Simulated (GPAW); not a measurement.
# How K2S absorbs and reflects light, part 2 of 2

Aim: the dielectric function of K2S, and the optical constants that follow from it.

GPAW 26.7.0; DFT, PBE, plane-wave PAW (GPAW data sets), scalar-relativistic, RPA, optical limit.

So far. Step 2 (Ground state): There is a gap, 2.41 eV on this mesh (points off the mesh can give less), so no carriers' term is needed.

**4. Dielectric function, RPA**

Local fields let the induced charge screen the field inside the cell, which as a rule lowers ε, most along directions where the density is uneven.

This step: DFT, PBE, plane-wave PAW (GPAW data sets), scalar-relativistic, RPA, optical limit (GPAW 26.7.0).

The input, df.py:

```python
from gpaw.response.df import DielectricFunction

df = DielectricFunction('full.gpw', frequencies={'type': 'nonlinear', 'domega0': 0.03, 'omega2': 8},
                        ecut=60,
                        eta=0.1,
                        nbands=60,
                        txt='df.txt')
for direction in ['x']:
    df.get_dielectric_function(xc='RPA', direction=direction, filename=f'df_{direction}.csv')
```

The run is started by

```sh
$ OMP_NUM_THREADS=1 python df.py
```

The program printed:

```text
Using integrator: PointIntegrator
NonLinearFrequencyDescriptor(from 0.000 to 60.499 eV, 489 points)
Nonperiodic BCs:  [False False False]
Using integrator: PointIntegrator
NonLinearFrequencyDescriptor(from 0.000 to 60.499 eV, 489 points)
Nonperiodic BCs:  [False False False]

Calculating chi0 body with:
    Ground state adapter containing:
    Number of spins: 1
    Number of kpoints: 512
    Number of irreducible kpoints: 29
    Number of completely occupied states: 12
    Number of partially occupied states: 12

    Linear response parametrization:
    q_c: [0.0, 0.0, 0.0]
    Number of frequency points: 489
    Planewave cutoff: 60.0
    Number of bands: 60
    Number of planewaves: 113
    Broadening (eta): 0.1

Integrating chi0 body.

Symmetries of q_c:
    Direct symmetries (Uq -> q): 48
    Indirect symmetries (TUq -> q): 0
In total 48 allowed symmetries.

29 groups of equivalent kpoints. 94.3359375% reduction.

Integral kind: spectral function

Calculating chi0 optical extensions with:
    Ground state adapter containing:
    Number of spins: 1
    Number of kpoints: 512
    Number of irreducible kpoints: 29
    Number of completely occupied states: 12
    Number of partially occupied states: 12

    Linear response parametrization:
    Number of frequency points: 489
    Planewave cutoff: 60.0
    Number of bands: 60
    Number of planewaves: 113
    Broadening (eta): 0.1
Integrating chi0 head and wings.

Symmetries of q_c:
    Direct symmetries (Uq -> q): 48
    Indirect symmetries (TUq -> q): 0
In total 48 allowed symmetries.

29 groups of equivalent kpoints. 94.3359375% reduction.

Integral kind: spectral function wings
```

Run time: 18 s. Hardware: 1 thread of Arm Neoverse V2, shared host; peak memory 0.51 GiB.

Read-outs, printed or worked out from the files:

| Quantity | Value |
| --- | --- |
| electronic dielectric constant ε∞, mean over x, y and z (by symmetry where fewer were run) | 2.804 |
| main peak of Im epsilon, first axis | 8.985 eV |
| centre of weight of the strongest loss peak in the window | 10.17 eV |

Some rows of df_x.csv (energy; Re and Im without local fields; Re and Im with them):

```text
0.000000, 3.502460, -0.000000, 2.803884, -0.000000
0.555532, 3.529581, 0.009972, 2.822137, 0.006715
1.143969, 3.625051, 0.023406, 2.886527, 0.015819
1.768324, 3.838826, 0.048709, 3.031782, 0.033331
2.431988, 4.392260, 0.176613, 3.419846, 0.129870
3.138794, 4.620382, 0.879485, 3.440622, 0.653218
3.893091, 5.488608, 2.942603, 3.963789, 1.623701
4.699832, 2.141951, 1.129313, 1.599056, 0.919619
5.564682, 3.355451, 5.470387, 2.879452, 2.877674
6.494155, 0.072414, 2.590230, 1.202022, 2.286901
7.495775, 1.553045, 1.943139, 1.439565, 1.257516
8.578281, -0.446800, 3.269454, 1.817779, 2.343080
9.751884, 0.155703, 0.698841, 0.031468, 1.161409
11.028587, 1.305136, 0.389382, 0.944269, 0.234649
12.422601, 0.816734, 0.941604, 0.910407, 0.658608
13.950874, 0.743228, 0.408442, 1.062031, 0.637830
15.633783, 1.208384, 0.195565, 0.919484, 0.647898
17.496047, 1.960123, 0.322124, 1.199774, 0.224553
19.567954, 1.746639, 1.019189, 0.981342, 0.493687
```

The Im ε, E ∥ x has structure finer than the step of the table below, so its rows give means over 0.5 eV, whole bins alone (the curve runs from 0 to 21.9 eV). Peaks (eV: height): 3.55: 1.64, 4.33: 2.7, 5.56: 2.88, 8.96: 3.00, 12.02: 0.835, 18.16: 0.792.

Values under the direct gap are tails of Lorentzian lines. The Im ε, E ∥ x by photon energy; means over each step:

photon energy (eV), Im ε, E ∥ x and a bar:
```
      0.5       0.01 
      1.0       0.01 
      1.5       0.02 
      2.0       0.05 
      2.5       0.20 ##
      3.0       0.75 #########
      3.5       1.22 ##############
      4.0       1.94 ######################
      4.5       1.92 ######################
      5.0       0.68 ########
      5.5       2.48 #############################
      6.0       2.49 #############################
      6.5       2.32 ###########################
      7.0       1.36 ################
      7.5       1.33 ###############
      8.0       1.45 #################
      8.5       2.10 ########################
      9.0       2.61 ##############################
      9.5       1.41 ################
     10.0       0.80 #########
     10.5       0.39 ####
     11.0       0.27 ###
     11.5       0.55 ######
     12.0       0.76 #########
     12.5       0.63 #######
     13.0       0.53 ######
     13.5       0.55 ######
     14.0       0.64 #######
     14.5       0.62 #######
     15.0       0.76 #########
     15.5       0.73 ########
     16.0       0.62 #######
     16.5       0.50 ######
     17.0       0.37 ####
     17.5       0.26 ###
     18.0       0.65 #######
     18.5       0.76 #########
     19.0       0.66 #######
     19.5       0.51 ######
     20.0       0.56 ######
     20.5       0.63 #######
     21.0       0.70 ########
     21.5       0.55 ######
```

Re ε, E ∥ x against photon energy:

```
photon energy (eV)  Re ε, E ∥ x
               0.0         2.80
               0.5         2.82
               1.0         2.87
               1.5         2.96
               2.0         3.12
               2.5         3.49
               3.0         3.41
               3.5         3.82
               4.0         3.51
               4.5         1.64
               5.0         2.85
               5.5         3.23
               6.0         2.03
               6.5         1.20
               7.0         1.15
               7.5         1.45
               8.0         1.79
               8.5         1.91
               9.0        0.608
               9.5      -0.0856
              10.0       0.0277
              10.5        0.484
              11.0        0.909
              11.5         1.17
              12.0         1.02
              12.5        0.901
              13.0         1.05
              13.5         1.11
              14.0         1.06
              14.5         1.23
              15.0         1.03
              15.5        0.871
              16.0        0.724
              16.5        0.911
              17.0        0.836
              17.5         1.20
              18.0         1.36
              18.5         1.05
              19.0        0.848
              19.5        0.953
              20.0         1.04
              20.5        0.949
              21.0        0.960
              21.5        0.704
```

The refractive index n and extinction k by photon energy:

| photon energy (eV) | n | k |
| --- | --- | --- |
| 0 | 1.67 | 0 |
| 1 | 1.69 | 0.00391 |
| 2 | 1.77 | 0.0130 |
| 3 | 1.86 | 0.256 |
| 4 | 1.97 | 0.594 |
| 5 | 1.70 | 0.165 |
| 6 | 1.61 | 0.743 |
| 7 | 1.18 | 0.493 |
| 8 | 1.42 | 0.487 |
| 9 | 1.35 | 1.10 |
| 10 | 0.623 | 0.599 |
| 11 | 0.961 | 0.120 |
| 12 | 1.08 | 0.383 |
| 13 | 1.05 | 0.244 |
| 14 | 1.07 | 0.296 |
| 15 | 1.07 | 0.332 |
| 16 | 0.919 | 0.347 |
| 17 | 0.936 | 0.197 |
| 18 | 1.20 | 0.281 |
| 19 | 0.977 | 0.327 |
| 20 | 1.05 | 0.267 |
| 21 | 1.04 | 0.340 |

The loss function −Im 1/ε at q → 0, E ∥ x has structure finer than the step of the table below, so its rows give means over 0.5 eV, whole bins alone (the curve runs from 0 to 21.9 eV). Peaks (eV: height): 4.61: 0.346, 6.87: 0.574, 10.31: 1.56, 12.10: 0.539, 16.03: 0.700, 18.97: 0.578, 21.35: 0.727.

Values under the direct gap are tails of Lorentzian lines. Loss function −Im 1/ε at q → 0, E ∥ x against energy loss; means over each step:

energy loss (eV), loss function −Im 1/ε at q → 0, E ∥ x and a bar:
```
      0.5       0.00 
      1.0       0.00 
      1.5       0.00 
      2.0       0.00 
      2.5       0.02 
      3.0       0.06 #
      3.5       0.09 ##
      4.0       0.12 ###
      4.5       0.26 ######
      5.0       0.08 ##
      5.5       0.15 ####
      6.0       0.25 ######
      6.5       0.34 ########
      7.0       0.44 ##########
      7.5       0.33 ########
      8.0       0.28 #######
      8.5       0.28 ######
      9.0       0.35 ########
      9.5       0.73 #################
     10.0       1.27 ##############################
     10.5       1.08 #########################
     11.0       0.32 ########
     11.5       0.32 ########
     12.0       0.47 ###########
     12.5       0.50 ############
     13.0       0.41 ##########
     13.5       0.36 #########
     14.0       0.41 ##########
     14.5       0.35 ########
     15.0       0.45 ###########
     15.5       0.53 ############
     16.0       0.59 ##############
     16.5       0.47 ###########
     17.0       0.41 ##########
     17.5       0.18 ####
     18.0       0.30 #######
     18.5       0.45 ###########
     19.0       0.54 #############
     19.5       0.44 ##########
     20.0       0.40 ##########
     20.5       0.47 ###########
     21.0       0.53 ############
     21.5       0.66 ################
```

Table of reflectivity at normal incidence, E ∥ x by photon energy; read off at these points:

```
photon energy (eV)  reflectivity at normal incidence, E ∥ x (%)
              0.00                                         6.36
              0.50                                         6.42
              1.00                                         6.62
              1.50                                         7.00
              2.00                                         7.68
              2.50                                         9.20
              3.00                                         9.83
              3.50                                         12.2
              4.00                                         14.1
              4.50                                         10.9
              5.00                                         7.01
              5.50                                         15.3
              6.00                                         12.5
              6.50                                         13.1
              7.00                                         5.53
              7.50                                         5.86
              8.00                                         6.83
              8.50                                         11.0
              9.00                                         20.0
              9.28                                         24.3
              9.50                                         19.2
              9.89                                         18.3
             10.00                                         16.8
             10.50                                         4.17
             11.00                                        0.427
             11.50                                         1.76
             12.00                                         3.43
             12.50                                         2.31
             13.00                                         1.46
             13.50                                         1.45
             14.00                                         2.13
             14.50                                         1.78
             15.00                                         2.63
             15.50                                         3.18
             16.00                                         3.37
             16.50                                         1.69
             17.00                                         1.15
             17.50                                        0.474
             18.00                                         2.43
             18.50                                         2.83
             19.00                                         2.68
             19.50                                         1.44
             20.00                                         1.73
             20.50                                         2.31
             21.00                                         2.76
             21.50                                         2.72
```

From ε follow the optical constants at some laser and lamp lines:

```csv
wavelength (nm),n,k,R (%),1/α
1550,1.69,0.003,6.5,41 µm
633,1.76,0.012,7.6,4.1 µm
532,1.82,0.025,8.5,1.7 µm
450,1.94,0.098,10.3,366 nm
365,1.95,0.264,11.1,110 nm
308,1.92,0.616,13.8,40 nm
248,1.70,0.165,7.0,119 nm
```

Below the direct gap, k and the depth come from the tails of the Lorentzian lines, not from transitions.

Rows near the edge hang on the gap, which this functional as a rule makes too small, and phonon-assisted absorption is left out.

**5. What came out**

| Item | Value |
| --- | --- |
| electronic dielectric constant ε∞, mean over x, y and z (by symmetry where fewer were run) (RPA) | 2.80 |
| main peak of Im epsilon, first axis | 8.99 eV |
| centre of weight of the strongest loss peak in the window, first axis | 10.2 eV |

At this level (PBE, RPA) K2S has ε∞ = 2.80 and n = 1.69 at 1550 nm, and Im ε peaks at 9.0 eV. On the mesh the gap is 2.40 eV and the least direct gap 2.60 eV, so on this mesh the band edges lie at different points. Local fields change the static value along x from 3.50 to 2.80 (-20 %). Distinct maxima of Im ε, read by a parabola through the highest points, lie at 4.34 eV (2.7), 5.59 eV (2.9), 8.66 eV (2.5) and 8.99 eV (3.0). Excitons and phonon-assisted transitions are missing; PBE gaps are as a rule too small, which pulls the onset down and ε∞ up. The sum runs over mesh points, so small or evenly spaced maxima can still be ripples of the mesh.

[Machine, clock and banner lines and Python warnings are left out of the logs.]

[Logs are printed without paths, hosts, clocks, repeated set-up lines and the standing remarks that a program may print on its own settings, such as how far it seeks lower states.]

[Hosts, paths, dates, database ids (printed as entryN), source tags and the programs' standing remarks are cut or masked in the printed files.]
